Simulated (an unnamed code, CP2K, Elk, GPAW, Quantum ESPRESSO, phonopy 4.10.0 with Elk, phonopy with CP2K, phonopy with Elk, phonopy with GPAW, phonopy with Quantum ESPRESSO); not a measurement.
# HgTe (Coloradoite): frozen phonons in the unit cell, part 2 of 2

Aim: the zone-centre modes of HgTe (Coloradoite) from the forces on displaced atoms, in more than one program.

Quantum ESPRESSO 7.5; DFT LDA, scalar-relativistic, plane waves, JTH PAW pseudopotentials (first level; the others are named where they enter).

So far, highest optical zone-centre mode (no LO-TO term) (cm⁻¹): step 5 (from forces to phonons, Quantum ESPRESSO LDA (own cell)) 118; step 8 (force constants by phonopy, GPAW LDA (own cell)) 116; step 11 (force constants by phonopy, CP2K PBEsol DZVP-MOLOPT-SR-GTH) 128.

The database entry behind the starting cell differs from later determinations by our own check (about 0.5 % short), so it need not match the best structure at ambient conditions.

### 13. Forces on displaced atoms, Elk PBEsol

An all-electron basis needs no pseudopotential; its forces carry a basis error. Each shift is made both ways, which removes forces left at rest.

This step: DFT PBEsol, all-electron LAPW, scalar-relativistic valence (Elk 11.2.3 (patched)).

forces.py reads:

```python
import os
import numpy as np
from ase.io import read, write
from ase.calculators.elk import ELK, ElkProfile
from glob import glob

def calculator(label):
    return ELK(profile=ElkProfile(command='elk', sppath=os.path.abspath('species') + '/'), directory=label, tasks=[0], xctype=22, ngridk=np.array((12, 12, 12)),
               rgkmax=7.5, gmaxvr=14.0, lmaxo=8, lmaxapw=10, stype=3, swidth=0.00367, epspot=1e-8, epsengy=1e-6, maxscl=200, mixtype=3, nempty=6)

forces = []
for name in sorted(glob('POSCAR-*')):
    atoms = read(name, format='vasp')
    atoms.calc = calculator(name.replace('POSCAR', 'disp'))
    forces.append(atoms.get_forces())
    print(name, 'energy', round(atoms.get_potential_energy(), 6), 'eV  largest force', round(float(abs(forces[-1]).max()), 5), 'eV/A', flush=True)
np.save('forces.npy', np.array(forces))
```

POSCAR reads:

```
Hg Te
 1.0000000000000000
    -3.2224327000000010    0.0000000000000000    3.2224327000000015
     0.0000000000000000    3.2224327000000015    3.2224327000000015
    -3.2224327000000010    3.2224327000000015    0.0000000000000000
 Hg  Te 
   1   1
Direct
  0.0000000000000000  0.0000000000000000 -0.0000000000000000
  0.2500000000000000  0.2500000000000000  0.2500000000000000
```

displace.py reads:

```python
import phonopy
from phonopy.interface.calculator import read_crystal_structure, write_supercells_with_displacements

cell, info = read_crystal_structure('POSCAR', interface_mode='vasp')
ph = phonopy.Phonopy(cell, supercell_matrix=[1, 1, 1], primitive_matrix='P')
ph.generate_displacements(distance=0.03, is_plusminus=True)
write_supercells_with_displacements('vasp', ph.supercell, ph.supercells_with_displacements)
ph.save('phonopy_disp.yaml')
print(len(ph.supercells_with_displacements), 'displaced supercells of', len(ph.supercell), 'atoms')
```

Command:

```
$ python displace.py
$ OMP_NUM_THREADS=4 python forces.py
```

Numbers from this step:

```
net force left over, by displaced cell : 0, 0, 0, 0 eV/Å
```

The largest force component is 0.092 eV/Å.

### 14. From forces to phonons, Elk PBEsol

phonons.py reads:

```python
import numpy as np
import phonopy

ph = phonopy.load('phonopy_disp.yaml', produce_fc=False, is_nac=False)
f = np.load('forces.npy')
ph.forces = f - f.mean(axis=1, keepdims=True)
ph.produce_force_constants()
ph.symmetrize_force_constants()
ph.run_qpoints([[0, 0, 0]])
print('THz', np.round(ph.qpoints.frequencies[0], 3))
ph.set_irreps([0, 0, 0], degeneracy_tolerance=0.05)
ph.show_irreps()
```

Command:

```
$ python phonons.py
```

Numbers from this step:

```
highest optical zone-centre mode (no LO-TO term) : 121.7 cm⁻¹
lowest optical zone-centre mode                  : 121.7 cm⁻¹
```

No LO-TO term; unit eigenvectors of the mass-weighted matrix. The modes at Γ (shares of kinetic energy by element, %):

```
mode  frequency (cm⁻¹)  symmetry  Hg %  Te %
   1               0.0        T2    61    39
   2               0.0        T2    61    39
   3               0.0        T2    61    39
   4             121.7        T2    39    61
   5             121.7        T2    39    61
   6             121.7        T2    39    61
```

The highest optical mode goes from 118 cm⁻¹ in the first level to 122 cm⁻¹ in the same cell, which was relaxed with LDA and not with PBEsol.

### 15. Side by side: Quantum ESPRESSO LDA JTH PAW 40 (own cell) and Elk PBEsol

Worked out from the results:

| Quantity | Value |
| --- | --- |
| root-mean-square difference | 3.25 cm⁻¹ |
| largest difference | 3.25 cm⁻¹ |

Optical modes, paired by symmetry label. Frequencies side by side, by row:

```
q (reciprocal lattice)  mode  Quantum ESPRESSO LDA JTH PAW 40 (own cell) (cm⁻¹)  Elk PBEsol (cm⁻¹)
                 0 0 0     4                                              118.4              121.7
                 0 0 0     5                                              118.4              121.7
                 0 0 0     6                                              118.4              121.7
```

The largest difference on the solved modes is 3.2 cm⁻¹, 2.7 % of the first level's highest frequency, on a mode that goes from 118 to 122 cm⁻¹.

### 16. All levels side by side

Results are set side by side.

Optical modes at the zone centre, no LO-TO term. Levels:

```
                                     level  volume (Å³/atom)  highest (cm⁻¹)  median (cm⁻¹)  lowest optical (cm⁻¹)  imaginary modes
Quantum ESPRESSO LDA JTH PAW 40 (own cell)             33.46           118.4          118.4                  118.4                0
                   GPAW LDA 500 (own cell)             33.22           116.3          116.3                  116.3                0
        CP2K PBEsol DZVP-MOLOPT-SR-GTH 800             33.46           128.3          128.3                  128.3                0
                                Elk PBEsol             33.46           121.7          121.7                  121.7                0
```

The highest mode spans 116.3 to 128.3 cm⁻¹ over the rows.

### 17. Results

- space group after relaxation: F-43m
- highest and lowest optical mode, Quantum ESPRESSO LDA JTH PAW 40 (own cell): 118 and 118 cm⁻¹
- highest and lowest optical mode, GPAW LDA 500 (own cell): 116 and 116 cm⁻¹
- highest and lowest optical mode, CP2K PBEsol DZVP-MOLOPT-SR-GTH 800: 128 and 128 cm⁻¹
- highest and lowest optical mode, Elk PBEsol: 122 and 122 cm⁻¹
- highest optical zone-centre mode (no LO-TO term) (first level): 118.4 cm⁻¹

In words: With Quantum ESPRESSO LDA the optical modes of HgTe (Coloradoite) at the zone centre lie at 118 cm⁻¹, so it is stable at Γ. In the first level's cell, Elk PBEsol misses Quantum ESPRESSO LDA JTH PAW 40 by 2.7 %, and CP2K PBEsol DZVP-MOLOPT-SR-GTH 800, the farthest, misses it by 8.4 % of its highest frequency (root mean square). Each in its own relaxed cell, GPAW LDA 500 misses Quantum ESPRESSO LDA JTH PAW 40 by 1.8 % of its highest frequency (root mean square). Of the further levels GPAW LDA 500 (own cell) and Elk PBEsol stand closest, 4.5 % apart by the same measure. Elk is the one all-electron program here; Quantum ESPRESSO LDA JTH PAW 40 (own cell) comes nearest to it, within 2.7 %. Where modes are paired by rank, a crossing of modes can hide larger changes than these shares show. No row of the table has an imaginary mode at the zone centre; other wavevectors were not solved. These are harmonic frequencies at zero temperature: anharmonic shifts and linewidths and thermal expansion are left out. Spin-orbit coupling is left out, which can matter for the heavy elements here. The functional closes or nearly closes the gap here, so the crystal was run with smearing as for a metal, whatever it is in nature. The unnamed code's run uses PAW files made for PBE under another functional. The electrons are smeared by 0.0999611 and 0.1 eV in the forces, which acts like an electron temperature; in a metal or semimetal, modes can move by several per cent with it and with the k mesh.

[Host names and launcher messages were left out of these logs when they were recorded.]

[Logs are printed without paths, hosts, clocks, repeated set-up lines and the standing remarks that a program may print on its own settings, such as how far it seeks lower states.]

[Hosts, paths, dates, database ids (printed as entryN), source tags and the programs' standing remarks are cut or masked in the printed files.]
